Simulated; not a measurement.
## Charge state −2 of S_i (6-fold void) in MgS (F-43m)

How does the lattice of MgS (F-43m) respond to S_i (6-fold void) at charge −2, and which states lie at the filling edge? The model is a cell of 54 host atoms with 1 S put in.

Method: plane-wave PAW DFT, r2SCAN and PBEsol; relaxation and single points of a defect supercell at fixed charge in a uniform background.

### Step 1. Starting point

The cell holds 55 atoms: 27 Mg and 28 S. Cell: a = 12.014 Å, b = 12.014 Å, c = 12.014 Å, α = 60.0°, β = 60.0°, γ = 60.0°. It derives from MgS (space group F-43m). Nearest the centre at fractional (0.708, 0.208, 0.208): S55 at 0.00 Å, S38 at 2.35 Å, Mg39 at 2.35 Å, Mg43 at 2.35 Å, S44 at 2.35 Å, S40 at 2.35 Å, Mg45 at 2.35 Å, S26 at 3.68 Å. The cell carries charge −2.

Coordinates:

```xyz
55
Lattice="0.0000 8.4952 8.4952 8.4952 0.0000 8.4952 8.4952 8.4952 0.0000" Properties=species:S:1:pos:R:3 pbc="T T T"
Mg    0.0000    0.0000    0.0000
S     1.4159    1.4159    1.4159
Mg    2.8317    2.8317    0.0000
S     4.2476    4.2476    1.4159
Mg    5.6634    5.6634    0.0000
S     7.0793    7.0793    1.4159
Mg    2.8317    0.0000    2.8317
S     4.2476    1.4159    4.2476
Mg    5.6634    2.8317    2.8317
S     7.0793    4.2476    4.2476
Mg    8.4952    5.6634    2.8317
S     9.9110    7.0793    4.2476
Mg    5.6634    0.0000    5.6634
S     7.0793    1.4159    7.0793
Mg    8.4952    2.8317    5.6634
S     9.9110    4.2476    7.0793
Mg   11.3269    5.6634    5.6634
S    12.7427    7.0793    7.0793
Mg    0.0000    2.8317    2.8317
S     1.4159    4.2476    4.2476
Mg    2.8317    5.6634    2.8317
S     4.2476    7.0793    4.2476
Mg    5.6634    8.4952    2.8317
S     7.0793    9.9110    4.2476
Mg    2.8317    2.8317    5.6634
S     4.2476    4.2476    7.0793
Mg    5.6634    5.6634    5.6634
S     7.0793    7.0793    7.0793
Mg    8.4952    8.4952    5.6634
S     9.9110    9.9110    7.0793
Mg    5.6634    2.8317    8.4952
S     7.0793    4.2476    9.9110
Mg    8.4952    5.6634    8.4952
S     9.9110    7.0793    9.9110
Mg   11.3269    8.4952    8.4952
S    12.7427    9.9110    9.9110
Mg    0.0000    5.6634    5.6634
S     1.4159    7.0793    7.0793
Mg    2.8317    8.4952    5.6634
S     4.2476    9.9110    7.0793
Mg    5.6634   11.3269    5.6634
S     7.0793   12.7427    7.0793
Mg    2.8317    5.6634    8.4952
S     4.2476    7.0793    9.9110
Mg    5.6634    8.4952    8.4952
S     7.0793    9.9110    9.9110
Mg    8.4952   11.3269    8.4952
S     9.9110   12.7427    9.9110
Mg    5.6634    5.6634   11.3269
S     7.0793    7.0793   12.7427
Mg    8.4952    8.4952   11.3269
S     9.9110    9.9110   12.7427
Mg   11.3269   11.3269   11.3269
S    12.7427   12.7427   12.7427
S     3.5396    7.7872    7.7872
```

Known beforehand: the electronic dielectric constant, 4.14, and the static one, 6.73, computed on the host (DFPT, PBEsol, on the r2SCAN cell), and a cell off the functional's own equilibrium shifts the ionic part.

The cell's shortest repeat is 12.0 Å.

### Step 2. Geometry, r2SCAN

Random displacements of about 0.05 Å break the site symmetry at the start, so that the relaxation can reach a distorted minimum if there is one. Forces are taken at one point at (¼, ¼, ¼). The cell holds 2 electrons more than the neutral one, with a uniform background that keeps it neutral on the whole.

Input file qm2.relax/input.yaml:

```yaml
crystal:
  lattice:
    - [0.0, 2.83172021, 2.83172021]
    - [2.83172021, 0.0, 2.83172021]
    - [2.83172021, 2.83172021, 0.0]
  atoms:
    - { symbol: Mg, position: [0.0, 0.0, 0.0] }
    - { symbol: S, position: [0.25, 0.25, 0.25] }
  supercell: [3, 3, 3]
  defects:
    - { interstitial: { symbol: S, position: [0.708333, 0.208333, 0.208333] } }
total_charge: -2
basis:
  ecutwfc: 500
  xc_grid: 2
hamiltonian:
  xc: r2scan
  pseudopotentials: { kind: paw, paw: { folder: soft_1 } }
kpoints:
  mp_grid: { grid: [1, 1, 1], shift: [0.25, 0.25, 0.25] }
scf:
  occupations: { method: fixed }
  max_iter: 60
output:
  forces: true
  charged_corrections: { epsilon: 4.14, static_epsilon: 6.73 }
relax:
  f_tol: 0.02
  max_steps: 80
  random_displacement: { amplitude: 0.05, seed: 428 }
checkpoint:
  write: "../qm2.relax.run"
  compress: false
  write_wavefunctions: true
  write_every: 100000
```

The run is started by

```
$ dft run input.yaml --threads 4 --pin off --max-ram 15073MiB --backend cpu --events-out ev --progress --plain --runs-dir out
```

Numbers of over 12 decimals in the logs are rounded to 6 here.

Log:

```text
[... repeated set-up lines and file paths are left out, and long positions are rounded to six places ...]
Engine: dft, aarch64-unknown-linux-gnu
Pseudopotentials: kind: paw
Pseudopotential: Mg, paw, valence charge 10, recommended cutoff 500 eV (meta_gga), soft_1/Mg.paw
Pseudopotential: S, paw, valence charge 6, recommended cutoff 500 eV (meta_gga), soft_1/S.paw
Functional definition: r2SCAN
  parameter k0 = 0.174
  parameter k1 = 0.065
  parameter a1 = 4.9479
  exchange = r2scan_x(k0 = k0, k1 = k1, a1 = a1)
  correlation = r2scan_c
Crystal: 55 atoms, lattice volume = 1226.153 Å³
Basis set: ecut = 500 eV, 30923 PW (Γ), exchange–correlation on 180×180×180 points (8 copies of the dense FFT grid, shifted against one another)
Bands: 275, of which v1, the nominal top of the filled ones, is band 220 counted from 1 (219 counted from 0)
Symmetry: 1 space group operations
k-points: 1
Non-local potential: Mg, projectors of the file, l = 0: 3, l = 1: 2, l = 2: 1
Non-local potential: S, projectors of the file, l = 0: 2, l = 1: 2, l = 2: 1
PAW form: soft (Blöchl's): semilocal exchange-correlation on the pseudo side does not see the compensation charge
PAW frozen core: Mg, regenerated for the run's functional (the file was generated under x = pbe(κ = 0.804, μ = 0.219515), c = pbe(β = 0.066725))
PAW frozen core: S, regenerated for the run's functional (the file was generated under x = pbe(κ = 0.804, μ = 0.219515), c = pbe(β = 0.066725))
PAW one-centre angular grid: Mg, 302 points (default); XC on 224 Gauss nodes
PAW one-centre angular grid: S, 302 points (default); XC on 160 Gauss nodes
Initial density: superposition of atomic densities (chi_scale 0.1, normalization cell, long waves kept (reshape's long-wave potential 0.17 eV rms))
Initial wavefunctions: pseudopotential atomic-orbital guess
Functional: x = r2scan, c = r2scan; τ floored in thin density (d = 2e-4 eV/Å³)
SCF iter   1: F=—  HF=-77441.887838 eV  |F-HF|=—  |Δ(HF+E_count)|=         —  Δρ=3.58e-2  dr2=1.63e1  dr2_τ=5.05e-1  ethr=3.10e-3  ⟨swp⟩=5.0  Hψ=829  notcnv=0  defer=51
preconditioner: auto → Resta (q_TF=auto, 2.300 Å⁻¹)  ε∞=3.2  [insulator: Δε(μ)=0.724 eV  Ē_g=10.680 eV  n_scr=258 (ndim 8)  ℏωp=15.8 eV  f_vac=0.000  ε∞_Penn≈3.2]
SCF iter   2: F=—  HF=-77442.878192 eV  |F-HF|=—  |Δ(HF+E_count)|=   9.90e-1  Δρ=1.92e-2  dr2=4.81e0  dr2_τ=9.03e-2  ethr=3.10e-3  ⟨swp⟩=3.0  Hψ=498  notcnv=0  defer=51
SCF iter   3: F=—  HF=-77444.439168 eV  |F-HF|=—  |Δ(HF+E_count)|=    1.56e0  Δρ=3.74e-3  dr2=2.34e-1  dr2_τ=7.85e-3  ethr=1.09e-3  ⟨swp⟩=3.0  Hψ=314  notcnv=0  defer=52
SCF iter   4: F=—  HF=-77444.518914 eV  |F-HF|=—  |Δ(HF+E_count)|=   7.97e-2  Δρ=1.36e-3  dr2=7.39e-2  dr2_τ=2.09e-3  ethr=5.31e-5  ⟨swp⟩=3.0  Hψ=407  notcnv=0  defer=52
SCF iter   5: F=—  HF=-77444.516455 eV  |F-HF|=—  |Δ(HF+E_count)|=   2.46e-3  Δρ=6.99e-4  dr2=1.71e-2  dr2_τ=4.61e-4  ethr=1.68e-5  ⟨swp⟩=3.0  Hψ=342  notcnv=0  defer=53
SCF iter   6: F=—  HF=-77444.515907 eV  |F-HF|=—  |Δ(HF+E_count)|=   5.48e-4  Δρ=2.39e-4  dr2=2.15e-3  dr2_τ=1.29e-5  ethr=3.89e-6  ⟨swp⟩=2.0  Hψ=311  notcnv=0  defer=53
SCF iter   7: F=—  HF=-77444.516458 eV  |F-HF|=—  |Δ(HF+E_count)|=   5.51e-4  Δρ=4.85e-5  dr2=7.49e-5  dr2_τ=8.78e-7  ethr=4.89e-7  ⟨swp⟩=2.0  Hψ=304  notcnv=0  defer=53
SCF iter   8: F=-77444.516468 eV  HF=-77444.516470 eV  |F-HF|=2.13e-6  |Δ(HF+E_count)|=   1.19e-5  Δρ=1.20e-5  dr2=3.30e-6  dr2_τ=1.45e-7  ethr=2.27e-9  ⟨swp⟩=6.0  Hψ=930  notcnv=0
SCF 1 converged in 8 iterations: F = -77444.516468 eV  dr2 = 3.30e-6
  greatest PAW one-centre occupation: 1.000 electrons in one spin orbital (limit 2), on the Mg atom at site 28 (counted from 0), in its partial waves of l = 0
relax step   1: F+E_penalty+E_count = -77444.51646794 eV  Δ(F+E_penalty+E_count) = +0.000e0 eV  max|allowed force component| = 4.947e0 eV/Å  Δτ_max = 0.0000 Å  (8 SCF iters, dr2 threshold 1.00e-5 eV, accepted)
[... the SCF cycles and remarks between the steps are left out from here to the last step ...]
relax step   2: F+E_penalty+E_count = -77447.60483342 eV  Δ(F+E_penalty+E_count) = -3.088e0 eV  max|allowed force component| = 3.064e0 eV/Å  Δτ_max = 0.1949 Å  (5 SCF iters, dr2 threshold 1.00e-4 eV, accepted)
relax step   3: F+E_penalty+E_count = -77449.05661469 eV  Δ(F+E_penalty+E_count) = -1.452e0 eV  max|allowed force component| = 7.840e-1 eV/Å  Δτ_max = 0.1980 Å  (6 SCF iters, dr2 threshold 1.00e-4 eV, accepted)
relax step   4: F+E_penalty+E_count = -77449.55545258 eV  Δ(F+E_penalty+E_count) = -4.988e-1 eV  max|allowed force component| = 6.711e-1 eV/Å  Δτ_max = 0.1940 Å  (6 SCF iters, dr2 threshold 4.03e-5 eV, accepted)
relax step   5: F+E_penalty+E_count = -77449.90252011 eV  Δ(F+E_penalty+E_count) = -3.471e-1 eV  max|allowed force component| = 6.414e-1 eV/Å  Δτ_max = 0.1951 Å  (5 SCF iters, dr2 threshold 2.95e-5 eV, accepted)
relax step   6: F+E_penalty+E_count = -77450.21031595 eV  Δ(F+E_penalty+E_count) = -3.078e-1 eV  max|allowed force component| = 3.798e-1 eV/Å  Δτ_max = 0.1951 Å  (5 SCF iters, dr2 threshold 1.00e-4 eV, accepted)
relax step   7: F+E_penalty+E_count = -77450.40033395 eV  Δ(F+E_penalty+E_count) = -1.900e-1 eV  max|allowed force component| = 2.132e-1 eV/Å  Δτ_max = 0.2000 Å  (6 SCF iters, dr2 threshold 5.06e-5 eV, accepted)
relax step   8: F+E_penalty+E_count = -77450.46880784 eV  Δ(F+E_penalty+E_count) = -6.847e-2 eV  max|allowed force component| = 1.767e-2 eV/Å  Δτ_max = 0.1648 Å  (6 SCF iters, dr2 threshold 1.43e-5 eV, accepted)
relax step   9: F+E_penalty+E_count = -77450.46880795 eV  Δ(F+E_penalty+E_count) = -1.077e-7 eV  max|allowed force component| = 1.744e-2 eV/Å  Δτ_max = 0.0000 Å  (3 SCF iters, accepted)
relax step  10: F+E_penalty+E_count = -77450.46983448 eV  Δ(F+E_penalty+E_count) = -1.027e-3 eV  max|allowed force component| = 3.739e-2 eV/Å  Δτ_max = 0.0391 Å  (6 SCF iters, accepted)
relax step  11: F+E_penalty+E_count = -77450.47043764 eV  Δ(F+E_penalty+E_count) = -6.032e-4 eV  max|allowed force component| = 4.537e-3 eV/Å  Δτ_max = 0.0112 Å  (4 SCF iters, dr2 threshold 1.36e-6 eV, accepted)
iter 1 solved again at ethr=1.60e-10 eV; its pass at ethr=3.10e-3 eV (dr2=7.05e-7 eV) is discarded
SCF iter   1: F=—  HF=-77450.470436 eV  |F-HF|=—  |Δ(HF+E_count)|=         —  Δρ=9.74e-6  dr2=7.05e-7  dr2_τ=3.48e-8  ethr=1.60e-10  ⟨swp⟩=1.0  Hψ=671  notcnv=0  defer=51
SCF iter   2: F=—  HF=-77450.470437 eV  |F-HF|=—  |Δ(HF+E_count)|=   8.81e-7  Δρ=5.87e-6  dr2=3.08e-7  dr2_τ=1.01e-8  ethr=1.60e-10  ⟨swp⟩=2.0  Hψ=317  notcnv=0  defer=51
SCF iter   3: F=-77450.470438 eV  HF=-77450.470438 eV  |F-HF|=2.90e-9  |Δ(HF+E_count)|=   5.23e-7  Δρ=7.12e-7  dr2=7.22e-9  dr2_τ=3.13e-10  ethr=2.27e-11  ⟨swp⟩=3.0  Hψ=985  notcnv=0
SCF 12 converged in 3 iterations: F = -77450.470438 eV  dr2 = 7.22e-9
relax step  12: F+E_penalty+E_count = -77450.47043788 eV  Δ(F+E_penalty+E_count) = -2.452e-7 eV  max|allowed force component| = 4.616e-3 eV/Å  Δτ_max = 0.0000 Å  (3 SCF iters, accepted)
NSCF: frozen V_eff on 1 k-points
the band table was solved once a step of the walk had ended and its energy, with any forces and stress, was formed, with the checks that follow a solve (1334 applications of the Hamiltonian). They found nothing against the state; [...]
iter 1 solved again at ethr=1.66e-12 eV; its pass at ethr=3.10e-3 eV (dr2=7.31e-9 eV) is discarded
SCF iter   1: F=—  HF=-77450.470438 eV  |F-HF|=—  |Δ(HF+E_count)|=         —  Δρ=7.14e-7  dr2=7.24e-9  dr2_τ=3.13e-10  ethr=1.66e-12  ⟨swp⟩=2.0  Hψ=986  notcnv=0
SCF iter   2: F=-77450.470438 eV  HF=-77450.470438 eV  |F-HF|=1.51e-9  |Δ(HF+E_count)|=   2.14e-9  Δρ=4.33e-7  dr2=3.05e-9  dr2_τ=3.60e-11  ethr=1.64e-12  ⟨swp⟩=2.0  Hψ=499  notcnv=0
SCF 13 converged in 2 iterations: F = -77450.470438 eV  dr2 = 3.05e-9
NSCF: frozen V_eff on 1 k-points
the band table was solved once a step of the walk had ended and its energy, with any forces and stress, was formed, with the checks that follow a solve (909 applications of the Hamiltonian). They found nothing against the state; [...]
SCF converged after 2 iterations
Free energy (F): -77450.470438 eV
Harris-Foulkes:  -77450.470438 eV  (|F-HF|=1.51e-9)
Internal energy: -77450.470438 eV  (E = F + TS)
E sigma→0 (E₀):  -77450.470438 eV
Fermi energy:    4.717889 eV
--- Per-component energies (eV) ---
  E_band       = -10397.400577
  E_kinetic    = 4918.117881
  E_local      = -53671.201851  (includes V_loc(G=0)·N_el)
  E_nonlocal   = 6228.708117
  E_hartree    = 18678.610276
  E_xc         = -3081.029858
  E_vxc        = -3540.025708  (∫ρ·V_xc dr)
  E_paw        = -25507.978656  (= ΣΔE_a)
  E_vpaw       = -1873.705957  (= ΣTr[D̂ρ^β])
  E_aug_tail   = -0.000555  (compensation charges beyond the density's cutoff)
  E_vtau       = 183.487503  (kinetic-family band-sum trace: ∫τ·v_τ [+ j·A + Jᵃ·Aᵃ] dr)
  E_ewald      = -25011.914706
  E_core_change = -3.781086  (= ΣΔE_core)
  E_smearing   = -0.000000  (= −TS)
  E_closure    = -0.000000  (closes the sum)
  E_deformation_potential = -21.267505  (in the stress; not in F)
  Σ components = -77450.470438   (vs F -77450.470438, Δ=0.00e0)
--- Forces (eV/Å), atoms counted from 1 ---
  atom   1  Mg     0.00010933    -0.00303951    -0.00313437
  atom   2  S     -0.00152578     0.00232143     0.00125401
  [... 19 atoms left out ...]
  atom  22  S      0.00164742    -0.00093210     0.00120335
  [... 3 atoms left out ...]
  atom  26  S      0.00113761     0.00070830    -0.00126153
  [... 11 atoms left out ...]
  atom  38  S     -0.00180979     0.00391205     0.00351755
  atom  39  Mg    -0.00097201     0.00139054     0.00090802
  atom  40  S     -0.00392277     0.00235299     0.00313491
  [... 2 atoms left out ...]
  atom  43  Mg    -0.00069362     0.00069111     0.00121700
  atom  44  S     -0.00387620     0.00328788     0.00138674
  atom  45  Mg     0.00015800     0.00059482     0.00074157
  [... 9 atoms left out ...]
  atom  55  S      0.00125633    -0.00045278    -0.00083788
  max |Σ_I F_I| component: 1.18e-2 eV/Å
--- Charged-cell corrections in eV (Makov–Payne, q = -2.000 e, ε = 6.730) ---
  F (periodic)     = -77450.470438  (uncorrected; the corrections below are reported, never added to it)
  E_corr1          = +1.154759  (monopole, q²α_M/2εL)
  F Makov-Payne    = -77449.315679  (F + E_corr1; no measured alignment; for a localised charge, not one spread in a band: unchecked)
  no potential alignment in this run, which stands beside a crystal: run the host's input off dft write-host-input, and read the two finished runs by dft place-levels (neither reads a slab, a wire or a sheet, whose cell leaves a vacuum)
--- Band table (eV) ---
  k-point 0: bands = ["-73.8805", "-73.8796", "-73.8796", "-73.8768", [... 267 left out ...] "11.1890", "11.2313", "11.3939", "11.3943"]
--- Relaxed structure (12 steps of the walk, 12 accepted, 0 SCFs on fresh bases) ---
  F+E_penalty+E_count = -77450.47043788 eV   max|allowed force component| = 4.616e-3 eV/Å
  atoms:
    - { symbol: Mg, position: [0.007354, -0.003797, -0.003220] }
    - { symbol: S, position: [0.087288, 0.082010, 0.082644] }
    [... 19 atoms left out ...]
    - { symbol: S, position: [0.401962, 0.065325, 0.434060] }
    [... 3 atoms left out ...]
    - { symbol: S, position: [0.401961, 0.433557, 0.065786] }
    [... 11 atoms left out ...]
    - { symbol: S, position: [0.769964, 0.065352, 0.065831] }
    - { symbol: Mg, position: [0.664728, 0.011063, 0.328748] }
    - { symbol: S, position: [0.768720, 0.065052, 0.432992] }
    [... 2 atoms left out ...]
    - { symbol: Mg, position: [0.664760, 0.328268, 0.011505] }
    - { symbol: S, position: [0.768796, 0.432493, 0.065488] }
    - { symbol: Mg, position: [0.664213, 0.327686, 0.328152] }
    [... 9 atoms left out ...]
    - { symbol: S, position: [0.585199, 0.248484, 0.248918] }
```

The job ended after 4.4 min (4 threads of Arm Neoverse V1, shared host; peak memory 2.9 GiB; 17 min of CPU time).

Relaxation path:

```
step  energy less that of the first step (eV)  largest force component (eV/Å)
   1                                   0.0000                          4.9469
   2                                  -3.0884                          3.0636
   3                                  -4.5401                          0.7840
   4                                  -5.0390                          0.6711
   5                                  -5.3861                          0.6414
   6                                  -5.6938                          0.3798
   7                                  -5.8839                          0.2132
   8                                  -5.9523                          0.0177
   9                                  -5.9523                          0.0174
  10                                  -5.9534                          0.0374
  11                                  -5.9540                          0.0045
  12                                  -5.9540                          0.0046
```

The atoms that moved most (Å, from the sites as typed, ahead of the random displacement, the mean shift of all atoms taken out):

```
atom      dx      dy      dz  length
 S55   0.685  -0.703  -0.702   1.207
 S38  -0.302   0.019   0.020   0.304
 S44  -0.018   0.006   0.297   0.298
 S40  -0.018   0.296   0.007   0.297
 S26  -0.006  -0.276   0.022   0.276
 S22  -0.006   0.021  -0.275   0.276
 S28   0.269   0.008   0.008   0.270
Mg27  -0.084   0.081   0.082   0.143
```

The largest force component ends at 0.0046 eV/Å, within the tolerance of 0.02 eV/Å. The energy fell by 5.95 eV, counted from the randomly displaced start.

Neighbours of S55 at the end:

```
atom  distance (Å)
Mg43         2.329
Mg27         2.329
Mg39         2.329
Mg45         2.329
 S38         3.111
 S26         3.112
 S22         3.113
 S40         3.123
 S44         3.123
 S28         3.124
```

(Part 1 of 2 ends here.)

[Logs are printed without paths, hosts, clocks, repeated set-up lines and the standing remarks that a program may print on its own settings, such as how far it seeks lower states.]

[Hosts, paths, dates, database ids (printed as entryN), source tags and the programs' standing remarks are cut or masked in the printed files.]

[A defect's name tells the site on which it was built; relaxed atoms can leave that site.]

[For some hosts the program warned that the k-mesh of the response run may be too coarse for force constants and the static dielectric constant; such warnings are not shown here.]
